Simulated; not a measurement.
# Phonons of ZrCu (Pm-3m) against volume

Aim: how the phonons of ZrCu (Pm-3m) shift with volume, and the thermal expansion that follows.

Calculated with an electronic-structure code; DFT PBEsol, scalar-relativistic, plane waves, PAW; PAW set soft_1.

### 1. Starting point

Symmetry: Pm-3m, No. 221, cubic system. Conventional cell: a = 3.225 Å, b = 3.225 Å, c = 3.225 Å, α = 90.00°, β = 90.00°, γ = 90.00°. Nearest to Zr lie 8 Cu at 2.79 Å. Cu has 8 Zr at 2.79 Å nearest. Farther neighbours are not listed.

Structure file:

```cif
data_structure
_symmetry_space_group_name_H-M 'P 1'
_symmetry_Int_Tables_number 1
_cell_length_a 3.2251
_cell_length_b 3.2251
_cell_length_c 3.2251
_cell_angle_alpha 90.000
_cell_angle_beta 90.000
_cell_angle_gamma 90.000
_cell_volume 33.54
loop_
_atom_site_label
_atom_site_type_symbol
_atom_site_fract_x
_atom_site_fract_y
_atom_site_fract_z
_atom_site_occupancy
Zr1 Zr 0.50000 0.50000 0.50000 1
Cu2 Cu 0.00000 0.00000 0.00000 1
```

### 2. The dispersion

The cell comes from relaxations at this level that are not shown. Stability and thermal properties need the whole zone. Linear response on a 4×4×4 q mesh gives force constants as far as a supercell of that size would.

Contents of input.yaml:

```yaml
crystal:
  lattice:
    - [3.2250666623, 0.0, 0.0]
    - [0.0, 3.2250666623, 0.0]
    - [0.0, 0.0, 3.2250666623]
  atoms:
    - { symbol: Zr, position: [0.5, 0.5, 0.5] }
    - { symbol: Cu, position: [0.0, 0.0, 0.0] }
kpoints:
  mp_grid: { grid: [16, 16, 16] }
hamiltonian:
  xc: pbesol
  pseudopotentials: { kind: paw, paw: { folder: soft_1 }, xc_functional: pbe }
scf:
  occupations: { method: methfessel_paxton, width: 0.2 }
output:
  eigenvalues: true
phonons:
  method: dfpt
  qmesh: [4, 4, 4]
  temperatures: { t_max: 1000, t_step: 50 }
  qpath:
    path:
      - [[0.0, 0.0, 0.0], [0.0, 0.5, 0.0], [0.5, 0.5, 0.0], [0.0, 0.0, 0.0], [0.5, 0.5, 0.5], [0.0, 0.5, 0.0]]
      - [[0.5, 0.5, 0.5], [0.5, 0.5, 0.0]]
    npoints: 10
```

Started as:

```console
> dft run input.yaml --threads 4 --pin off --max-ram 10240MiB --backend cpu --events-out ev --progress --plain --runs-dir out
```

Numbers of over 12 decimals in the logs are rounded to 6 here.

The log of the run:

```text
Engine: dft, aarch64-unknown-linux-gnu
Pseudopotentials: kind: paw
Pseudopotential: Zr, paw, valence charge 12, recommended cutoff 420 eV (normal), soft_1/Zr.paw
Pseudopotential: Cu, paw, valence charge 19, recommended cutoff 420 eV (normal), soft_1/Cu.paw
Functional definition: PBEsol
  exchange = pbesol_x
  correlation = pbesol_c
Crystal: 2 atoms, lattice volume = 33.544 Å³
Basis set: ecut = 420 eV, 691 PW (Γ), exchange–correlation on 48×48×48 points (8 copies of the dense FFT grid, shifted against one another)
Bands: 20, of which v1, the nominal top of the filled ones, is band 16 counted from 1 (15 counted from 0)
Symmetry: 48 space group operations
k-points: 165 of 4096
Non-local potential: Zr, projectors of the file, l = 0: 3, l = 1: 2, l = 2: 2, l = 3: 1
Non-local potential: Cu, projectors of the file, l = 0: 3, l = 1: 2, l = 2: 3, l = 3: 1
PAW form: soft (Blöchl's): semilocal exchange-correlation on the pseudo side does not see the compensation charge
PAW frozen core: Zr, regenerated for the run's functional, and the local potential with it (the file was generated under x = pbe(κ = 0.804, μ = 0.219515), c = pbe(β = 0.066725))
PAW frozen core: Cu, regenerated for the run's functional, and the local potential with it (the file was generated under x = pbe(κ = 0.804, μ = 0.219515), c = pbe(β = 0.066725))
PAW one-centre angular grid: Zr, 590 points (default); XC on 64 Gauss nodes
PAW one-centre angular grid: Cu, 590 points (default); XC on 64 Gauss nodes
Initial density: superposition of atomic densities (chi_scale 0.1, normalization cell, long waves kept (reshape's long-wave potential 0.00 eV rms))
Initial wavefunctions: pseudopotential atomic-orbital guess
Functional: x = pbesol(κ = 0.804, μ = 0.123457), c = pbesol(β = 0.046)
SCF iter   1: F=—  HF=-10729.455052 eV  |F-HF|=—  |Δ(HF+E_count)|=         —  Δρ=9.41e-1  dr2=2.43e2  ethr=3.10e-3  ⟨swp⟩=4.2  Hψ=12242  notcnv=0
preconditioner: auto → none  [metal: Δε(μ)=0.003 eV  Ē_g=4.507 eV  σ=0.200 eV  W_gap=0.01  n_scr=6 (ndim 8)  ℏωp=24.8 eV  f_vac=0.000  D(μ)=7.49/eV (n_scr^D=146)  sad-step TF]
SCF iter   2: F=—  HF=-10721.249547 eV  |F-HF|=—  |Δ(HF+E_count)|=    8.21e0  S|Δr|=    0.00e0  Δρ=4.62e-1  dr2=6.39e1  ethr=3.10e-3  ⟨swp⟩=2.0  Hψ=7920  notcnv=0
SCF iter   3: F=—  HF=-10718.285585 eV  |F-HF|=—  |Δ(HF+E_count)|=    2.96e0  S|Δr|=    0.00e0  Δρ=1.54e-1  dr2=6.86e0  ethr=3.10e-3  ⟨swp⟩=2.1  Hψ=6333  notcnv=0
SCF iter   4: F=—  HF=-10717.855690 eV  |F-HF|=—  |Δ(HF+E_count)|=   4.30e-1  S|Δr|=    0.00e0  Δρ=7.00e-2  dr2=1.60e0  ethr=3.10e-3  ⟨swp⟩=1.9  Hψ=5035  notcnv=0
SCF iter   5: F=—  HF=-10717.665877 eV  |F-HF|=—  |Δ(HF+E_count)|=   1.90e-1  S|Δr|=    0.00e0  Δρ=1.54e-2  dr2=4.29e-2  ethr=3.10e-3  ⟨swp⟩=2.2  Hψ=4909  notcnv=0
SCF iter   6: F=—  HF=-10717.670944 eV  |F-HF|=—  |Δ(HF+E_count)|=   5.07e-3  S|Δr|=    0.00e0  Δρ=1.15e-2  dr2=4.41e-2  ethr=1.38e-4  ⟨swp⟩=1.6  Hψ=5256  notcnv=0
SCF iter   7: F=—  HF=-10717.664928 eV  |F-HF|=—  |Δ(HF+E_count)|=   6.02e-3  S|Δr|=    0.00e0  Δρ=1.97e-3  dr2=1.08e-3  ethr=1.38e-4  ⟨swp⟩=1.4  Hψ=3397  notcnv=0
SCF iter   8: F=—  HF=-10717.664839 eV  |F-HF|=—  |Δ(HF+E_count)|=   8.89e-5  S|Δr|=    0.00e0  Δρ=3.81e-4  dr2=3.65e-5  ethr=3.49e-6  ⟨swp⟩=2.2  Hψ=4267  notcnv=0
SCF iter   9: F=—  HF=-10717.664836 eV  |F-HF|=—  |Δ(HF+E_count)|=   3.36e-6  S|Δr|=    0.00e0  Δρ=9.35e-5  dr2=2.72e-6  ethr=1.18e-7  ⟨swp⟩=1.5  Hψ=3525  notcnv=0
SCF iter  10: F=—  HF=-10717.664836 eV  |F-HF|=—  |Δ(HF+E_count)|=   8.83e-8  S|Δr|=    0.00e0  Δρ=4.76e-5  dr2=6.57e-7  ethr=8.78e-9  ⟨swp⟩=1.5  Hψ=3464  notcnv=0
SCF iter  11: F=—  HF=-10717.664836 eV  |F-HF|=—  |Δ(HF+E_count)|=   8.21e-8  S|Δr|=    0.00e0  Δρ=1.75e-6  dr2=7.48e-10  ethr=2.12e-9  ⟨swp⟩=2.1  Hψ=4222  notcnv=0
SCF iter  12: F=-10717.664836 eV  HF=-10717.664836 eV  |F-HF|=1.82e-12  |Δ(HF+E_count)|=  6.18e-11  S|Δr|=    0.00e0  Δρ=2.02e-7  dr2=3.94e-12  ethr=1.00e-12  ⟨swp⟩=4.2  Hψ=16510  notcnv=0
SCF 1 converged in 12 iterations: F = -10717.664836 eV  dr2 = 3.94e-12
  greatest PAW one-centre occupation: 1.000 electrons in one spin orbital (limit 2), on the Cu atom at site 1 (counted from 0), in its partial waves of l = 0
phonons: the bands overlap, so this run is a metal and interpolates without the dipole-dipole term. If the crystal is really an insulator or semiconductor, its LO-TO splitting is missing
NSCF: frozen V_eff on 165 k-points
NSCF: frozen V_eff on 405 k-points
DFPT response loops at q = (0, 0, 0) (fractional): preconditioner auto → Kerker (q_TF=auto, 2.693 Å⁻¹) (partly filled bands, converged f_vac=0.000); β = 1.00, the filter's whole step (`scf.mixing.beta` (0.50) is not read by the response loops under this deck's `scf.mixing.preconditioner`; to damp them name `kerker` or `kerker_dos`, under which they read `scf.mixing.beta`, and type it under 1.00, their step now; both keys bind the ground state too); Broyden in place of MSR1
NSCF: frozen V_eff on 2592 k-points
DFPT response loops at q = (0, 0, 0.25) (fractional): mixed as the last ones told, above
NSCF: frozen V_eff on 1458 k-points
DFPT response loops at q = (0, 0, -0.5) (fractional): mixed as the last ones told, above
NSCF: frozen V_eff on 4608 k-points
DFPT response loops at q = (0, 0.25, 0.25) (fractional): mixed as the last ones told, above
NSCF: frozen V_eff on 2592 k-points
DFPT response loops at q = (0, 0.25, -0.5) (fractional): mixed as the last ones told, above
NSCF: frozen V_eff on 1458 k-points
DFPT response loops at q = (0, -0.5, -0.5) (fractional): mixed as the last ones told, above
NSCF: frozen V_eff on 4352 k-points
DFPT response loops at q = (0.25, 0.25, 0.25) (fractional): mixed as the last ones told, above
NSCF: frozen V_eff on 4608 k-points
DFPT response loops at q = (0.25, 0.25, -0.5) (fractional): mixed as the last ones told, above
NSCF: frozen V_eff on 2592 k-points
DFPT response loops at q = (0.25, -0.5, -0.5) (fractional): mixed as the last ones told, above
NSCF: frozen V_eff on 810 k-points
DFPT response loops at q = (-0.5, -0.5, -0.5) (fractional): mixed as the last ones told, above
SCF converged after 12 iterations
Stability not checked: this state was not tested for a lower state beside it, because cold or Methfessel-Paxton smearing, or corrected tetrahedra, fill the levels in a way that the test cannot read (fill_not_monotonic; see scf.lower_state_search)
Free energy (F): -10717.664836 eV
Harris-Foulkes:  -10717.664836 eV  (|F-HF|=1.82e-12)
Internal energy: -10717.657739 eV  (E = F + TS)
E sigma→0 (E₀):  -10717.663062 eV
Entropy (-TS):   -0.007097 eV (-3.549 meV/atom)
Fermi energy:    15.437585 eV
--- Per-component energies (eV) ---
  E_band       = -469.980379
  E_kinetic    = 580.709891
  E_local      = -5765.898286  (includes V_loc(G=0)·N_el)
  E_nonlocal   = 964.303185
  E_hartree    = 2428.606819
  E_xc         = -223.151149
  E_vxc        = -272.475721  (∫ρ·V_xc dr)
  E_paw        = -4687.486826  (= ΣΔE_a)
  E_vpaw       = -833.834071  (= ΣTr[D̂ρ^β])
  E_aug_tail   = 0.000920  (compensation charges beyond the density's cutoff)
  E_ewald      = -4015.114217
  E_core_change = 0.371924  (= ΣΔE_core)
  E_smearing   = -0.007097  (= −TS)
  E_closure    = 0.000000  (closes the sum)
  Σ components = -10717.664836   (vs F -10717.664836, Δ=0.00e0)
--- Band table (eV; the first three rows and the last of 165) ---
  k-point 0: bands = [... 12 lower, 12.3496, 12.3496, 15.3528, 15.3528, 19.5600, 19.5600, 19.5600, 22.4322]
  k-point 1: bands = [... 12 lower, 12.3470, 12.3549, 15.3359, 15.3715, 19.3100, 19.3100, 19.5549, 22.1729]
  k-point 2: bands = [... 12 lower, 12.3402, 12.3700, 15.2859, 15.4087, 18.7633, 18.7633, 19.5403, 21.5635]
  k-point 164: bands = [... 12 lower, 12.8185, 12.9126, 12.9126, 12.9126, 18.0806, 21.0036, 21.0036, 22.7431]
--- Phonons (Γ-DFPT): 2 representative perturbations + reference (Σ response iterations 7) ---
  ASR residual: 9.765e-5 → 0.000e0 eV/Å²; symmetrization residual: 3.199e-6 eV/Å²
  ASR residual per site (eV/Å²): 8.71e-5 9.76e-5
  Γ frequencies (cm⁻¹): 0.00 0.00 0.00 159.19 159.19 159.19
--- Phonons (arbitrary-q DFPT): 10 irreducible q on the 4×4×4 mesh ---
  q = [0.0000, 0.0000, 0.0000] (star 1, of the zone-centre solve; hermiticity 1.83e-6, symmetrization 7.44e-13): -0.00 -0.00 0.00 159.19 159.19 159.19
  q = [0.0000, 0.0000, 0.2500] (star 6, 4 solved perturbations in 4032 linear systems a pass and spin channel, the states on 1296 of 4096 k-point pairs; hermiticity 1.47e-6, symmetrization 2.12e-13): 60.52 60.52 92.40 151.67 151.67 157.31
  q = [0.0000, 0.0000, -0.5000] (star 3, 4 solved perturbations in 2268 linear systems a pass and spin channel, the states on 729 of 4096 k-point pairs; hermiticity 4.55e-14, symmetrization 7.72e-13): 93.15 118.67 118.67 123.73 123.73 196.88
  q = [0.0000, 0.2500, 0.2500] (star 12, 4 solved perturbations in 7056 linear systems a pass and spin channel, the states on 2304 of 4096 k-point pairs; hermiticity 1.28e-6, symmetrization 8.62e-14): -23.00 74.77 106.67 140.54 154.96 176.79
  q = [0.0000, 0.2500, -0.5000] (star 12, 6 solved perturbations on 1296 of 4096 k-point pairs; hermiticity 1.02e-7, symmetrization 8.90e-14): -51.76 84.45 105.65 122.05 176.26 203.02
  q = [0.0000, -0.5000, -0.5000] (star 3, 4 solved perturbations in 2268 linear systems a pass and spin channel, the states on 729 of 4096 k-point pairs; hermiticity 3.39e-7, symmetrization 3.43e-14): -60.19 -60.19 99.08 113.86 197.71 197.71
  q = [0.2500, 0.2500, 0.2500] (star 8, 2 solved perturbations on 2176 of 4096 k-point pairs; hermiticity 4.90e-7, symmetrization 3.44e-13): 65.94 69.69 69.69 169.55 169.55 169.71
  q = [0.2500, 0.2500, -0.5000] (star 12, 4 solved perturbations in 7056 linear systems a pass and spin channel, the states on 2304 of 4096 k-point pairs; hermiticity 2.06e-7, symmetrization 8.98e-14): -50.82 88.29 116.71 154.37 173.35 201.09
  q = [0.2500, -0.5000, -0.5000] (star 6, 4 solved perturbations in 4032 linear systems a pass and spin channel, the states on 1296 of 4096 k-point pairs; hermiticity 2.12e-7, symmetrization 2.44e-13): 57.29 57.29 117.67 142.33 201.65 201.65
  q = [-0.5000, -0.5000, -0.5000] (star 1, 2 solved perturbations on 405 of 4096 k-point pairs; hermiticity 5.03e-14, symmetrization 1.15e-12): 102.44 102.44 102.44 202.92 202.92 202.92
  sum rule: each row above includes the acoustic sum rule's correction from the zone centre's row sums; it moved no ω² by more than (0.65 cm⁻¹)²
  mesh force constants: q→R imaginary residual 2.21e-18; ASR residual 9.765e-5 → 0.000e0 eV/Å²; symmetrization residual 3.109e-15 eV/Å²
  interpolated dispersion: 62 rows × 6 modes
  density of states and harmonic sums: on the 20×20×20 q-mesh, interpolated from the force constants of a 4×4×4 supercell (no non-analytic term)
  largest difference from the sums on the solved wave vectors: F 6.00e-2 eV, S 7.10e-5 and C_V 1.39e-5 eV/K
  zero-point energy: 0.043169 eV/cell   skipped modes (ω ≤ 0): 159, of them read as no rigid motion or as one in doubt: 156 (5.753e-1 modes/cell left out, lowest -61.82 cm⁻¹)   left out of the sums: 9.59e-2 of the cell's modes: C_V's classical limit lies that fraction below 3 k_B per atom; for a crystal, a wire or a layer, F and S can be off by more, and a phonons.interpolated_qmesh denser along its periods is the remedy for the sampling
```

Run time: 11 min. Hardware: 4 threads of Arm Neoverse V1, shared host; peak memory 3.8 GiB; 43 min of CPU time.

This step gave:

* volume per atom: 16.77 Å³
* gap on the k-mesh: 0 eV
* sum-rule residual before enforcement: 9.76e-5 eV/Å²
* lowest frequency on the path: -61.82 cm⁻¹
* point group: m-3m
* highest frequency on the path or at a solved wavevector: 203.0 cm⁻¹
* highest optical mode at the zone centre (no LO-TO term): 159.2 cm⁻¹
* lowest optical zone-centre mode: 159.2 cm⁻¹
* lowest mode on the q mesh (acoustic modes at Γ apart): -60.19 cm⁻¹

Frequencies (cm⁻¹) solved at each irreducible wavevector; negative means imaginary. Frequencies by wavevector, by row:

| q in reciprocal lattice units | star | mode 1 | mode 2 | mode 3 | mode 4 | mode 5 | mode 6 |
| --- | --- | --- | --- | --- | --- | --- | --- |
| 0 0 0 | 1 | 0 | 0 | 0 | 159.2 | 159.2 | 159.2 |
| 0 0 0.25 | 6 | 60.5 | 60.5 | 92.4 | 151.7 | 151.7 | 157.3 |
| 0 0 -0.5 | 3 | 93.2 | 118.7 | 118.7 | 123.7 | 123.7 | 196.9 |
| 0 0.25 0.25 | 12 | -23 | 74.8 | 106.7 | 140.5 | 155 | 176.8 |
| 0 0.25 -0.5 | 12 | -51.8 | 84.5 | 105.7 | 122 | 176.3 | 203 |
| 0 -0.5 -0.5 | 3 | -60.2 | -60.2 | 99.1 | 113.9 | 197.7 | 197.7 |
| 0.25 0.25 0.25 | 8 | 65.9 | 69.7 | 69.7 | 169.6 | 169.6 | 169.7 |
| 0.25 0.25 -0.5 | 12 | -50.8 | 88.3 | 116.7 | 154.4 | 173.3 | 201.1 |
| 0.25 -0.5 -0.5 | 6 | 57.3 | 57.3 | 117.7 | 142.3 | 201.7 | 201.7 |
| -0.5 -0.5 -0.5 | 1 | 102.4 | 102.4 | 102.4 | 202.9 | 202.9 | 202.9 |

Symmetry leaves 10 wavevectors to solve. The lowest mode among them, the acoustic zeros apart, lies at q = (0, -0.5, -0.5) and is imaginary, 60.2i cm⁻¹, so the energy falls along it.

### 3. Relaxing at another volume, volume ratio 0.97

The volume is scaled by 0.97 and held; symmetry leaves nothing to relax, so this is a single point. The modes can then be followed against volume.

input.yaml, the sections that differ from step 2:

```yaml
crystal:
  lattice:
    - [3.192488004, 0.0, 0.0]
    - [0.0, 3.192488004, 0.0]
    - [0.0, 0.0, 3.192488004]
  atoms:
    - { symbol: Zr, position: [0.5, 0.5, 0.5] }
    - { symbol: Cu, position: [0.0, 0.0, 0.0] }
output:
  forces: true
  stress: true
  eigenvalues: true
# kpoints, hamiltonian, scf: as in step 2
# phonons: removed
```

The log of the run:

```text
[...]
Crystal: 2 atoms, lattice volume = 32.538 Å³
Basis set: ecut = 420 eV, 619 PW (Γ), exchange–correlation on 48×48×48 points (8 copies of the dense FFT grid, shifted against one another)
Bands: 20, of which v1, the nominal top of the filled ones, is band 16 counted from 1 (15 counted from 0)
Symmetry: 48 space group operations
[...]
k-points: 165 of 4096
[...]
--- Band table (eV; the first three rows and the last of 165) ---
  k-point 0: bands = [... 12 lower, 12.8305, 12.8305, 15.9175, 15.9175, 20.2816, 20.2816, 20.2816, 23.1610]
  k-point 1: bands = [... 12 lower, 12.8280, 12.8361, 15.8993, 15.9378, 20.0161, 20.0161, 20.2760, 22.9015]
  k-point 2: bands = [... 12 lower, 12.8212, 12.8520, 15.8454, 15.9797, 19.4410, 19.4410, 20.2601, 22.2896]
  k-point 164: bands = [... 12 lower, 13.3215, 13.3648, 13.3648, 13.3648, 18.7456, 21.7902, 21.7902, 23.5628]
[key lines of the parts left out:]
SCF converged after 11 iterations
Free energy (F): -10717.651856 eV
Fermi energy:    16.006843 eV
P = ⅓ Tr σ = 4.2422 GPa (42.422 kbar)
```

Wall time 2.1 s (4 threads); peak memory 0.45 GiB.

Numbers from this step:

```
pressure        : 4.242 GPa
volume per atom : 16.27 Å³
```

The run ends at a pressure of 4.24 GPa.

### 4. Phonons at the other volume, volume ratio 0.97

The phonons are repeated at this volume on the same k and q meshes.

input.yaml, the sections that differ from step 3:

```yaml
output:
  eigenvalues: true
phonons:
  method: dfpt
  qmesh: [4, 4, 4]
  temperatures: { t_max: 1000, t_step: 50 }
  qpath:
    path:
      - [[0.0, 0.0, 0.0], [0.0, 0.5, 0.0], [0.5, 0.5, 0.0], [0.0, 0.0, 0.0], [0.5, 0.5, 0.5], [0.0, 0.5, 0.0]]
      - [[0.5, 0.5, 0.5], [0.5, 0.5, 0.0]]
    npoints: 10
# crystal, kpoints, hamiltonian, scf: as in step 3
```

The log of the run:

```text
[...]
Crystal: 2 atoms, lattice volume = 32.538 Å³
Basis set: ecut = 420 eV, 619 PW (Γ), exchange–correlation on 48×48×48 points (8 copies of the dense FFT grid, shifted against one another)
Bands: 20, of which v1, the nominal top of the filled ones, is band 16 counted from 1 (15 counted from 0)
Symmetry: 48 space group operations
k-points: 165 of 4096
[...]
SCF iter   1: F=—  HF=-10729.360977 eV  |F-HF|=—  |Δ(HF+E_count)|=         —  Δρ=9.41e-1  dr2=2.34e2  ethr=3.10e-3  ⟨swp⟩=4.2  Hψ=12246  notcnv=0
[...]
SCF iter  13: F=-10717.651856 eV  HF=-10717.651856 eV  |F-HF|=0.00e0  |Δ(HF+E_count)|=  5.46e-12  S|Δr|=    0.00e0  Δρ=6.15e-8  dr2=6.56e-13  ethr=1.00e-12  ⟨swp⟩=5.0  Hψ=12572  notcnv=0
SCF 1 converged in 13 iterations: F = -10717.651856 eV  dr2 = 6.56e-13
[...]
NSCF: frozen V_eff on 165 k-points
[...]
SCF converged after 13 iterations
[...]
Free energy (F): -10717.651856 eV
[...]
Internal energy: -10717.645016 eV  (E = F + TS)
E sigma→0 (E₀):  -10717.650146 eV
Entropy (-TS):   -0.006840 eV (-3.420 meV/atom)
Fermi energy:    16.006843 eV
[...]
--- Band table (eV; the first three rows and the last of 165) ---
  k-point 0: bands = [... 12 lower, 12.8305, 12.8305, 15.9175, 15.9175, 20.2816, 20.2816, 20.2816, 23.1610]
  k-point 1: bands = [... 12 lower, 12.8280, 12.8361, 15.8993, 15.9378, 20.0161, 20.0161, 20.2760, 22.9015]
  k-point 2: bands = [... 12 lower, 12.8212, 12.8519, 15.8454, 15.9797, 19.4410, 19.4410, 20.2601, 22.2896]
  k-point 164: bands = [... 12 lower, 13.3215, 13.3648, 13.3648, 13.3648, 18.7456, 21.7902, 21.7902, 23.5628]
[...]
ASR residual: 6.664e-5 → 0.000e0 eV/Å²; symmetrization residual: 4.234e-6 eV/Å²
  ASR residual per site (eV/Å²): 8.13e-6 6.66e-5
  Γ frequencies (cm⁻¹): 0.00 0.00 0.00 170.82 170.82 170.82
--- Phonons (arbitrary-q DFPT): 10 irreducible q on the 4×4×4 mesh ---
[...]
interpolated dispersion: 62 rows × 6 modes
[...]
```

The job ended after 11 min (4 threads; peak memory 3.7 GiB; 42 min of CPU time).

Numbers from this step:

```
sum-rule residual before enforcement                    : 6.66e-5 eV/Å²
lowest frequency on the path                            : -63.73 cm⁻¹
highest frequency on the path or at a solved wavevector : 215.3 cm⁻¹
highest optical mode at the zone centre (no LO-TO term) : 170.8 cm⁻¹
lowest optical zone-centre mode                         : 170.8 cm⁻¹
lowest mode on the q mesh (acoustic modes at Γ apart)   : -63.06 cm⁻¹
```

Frequencies (cm⁻¹) solved at each irreducible wavevector; negative means imaginary. Frequencies by wavevector, by row:

| q in reciprocal lattice units | star | mode 1 | mode 2 | mode 3 | mode 4 | mode 5 | mode 6 |
| --- | --- | --- | --- | --- | --- | --- | --- |
| 0 0 0 | 1 | 0 | 0 | 0 | 170.8 | 170.8 | 170.8 |
| 0 0 0.25 | 6 | 63.5 | 63.5 | 98.2 | 161.9 | 161.9 | 168 |
| 0 0 -0.5 | 3 | 102.6 | 124.2 | 124.2 | 131.9 | 131.9 | 207.7 |
| 0 0.25 0.25 | 12 | -27.1 | 78.5 | 114 | 150.1 | 163.9 | 189.7 |
| 0 0.25 -0.5 | 12 | -53.2 | 88.6 | 111 | 130.6 | 187.9 | 215.3 |
| 0 -0.5 -0.5 | 3 | -63.1 | -63.1 | 104.6 | 122.6 | 211.1 | 211.1 |
| 0.25 0.25 0.25 | 8 | 69.5 | 73.4 | 73.4 | 180.6 | 180.8 | 180.8 |
| 0.25 0.25 -0.5 | 12 | -52 | 93 | 125.7 | 161.7 | 185.2 | 213.5 |
| 0.25 -0.5 -0.5 | 6 | 62.9 | 62.9 | 127 | 149.2 | 213.7 | 213.7 |
| -0.5 -0.5 -0.5 | 1 | 112.5 | 112.5 | 112.5 | 212.8 | 212.8 | 212.8 |

The highest optical mode at the zone centre (no LO-TO term) is 170.8 cm⁻¹, +11.6 cm⁻¹ against the base run.

[end of part 1 of 2]

[Logs are printed without paths, hosts, clocks, repeated set-up lines and the standing remarks that a program may print on its own settings, such as how far it seeks lower states.]

[Hosts, paths, dates, database ids (printed as entryN), source tags and the programs' standing remarks are cut or masked in the printed files.]
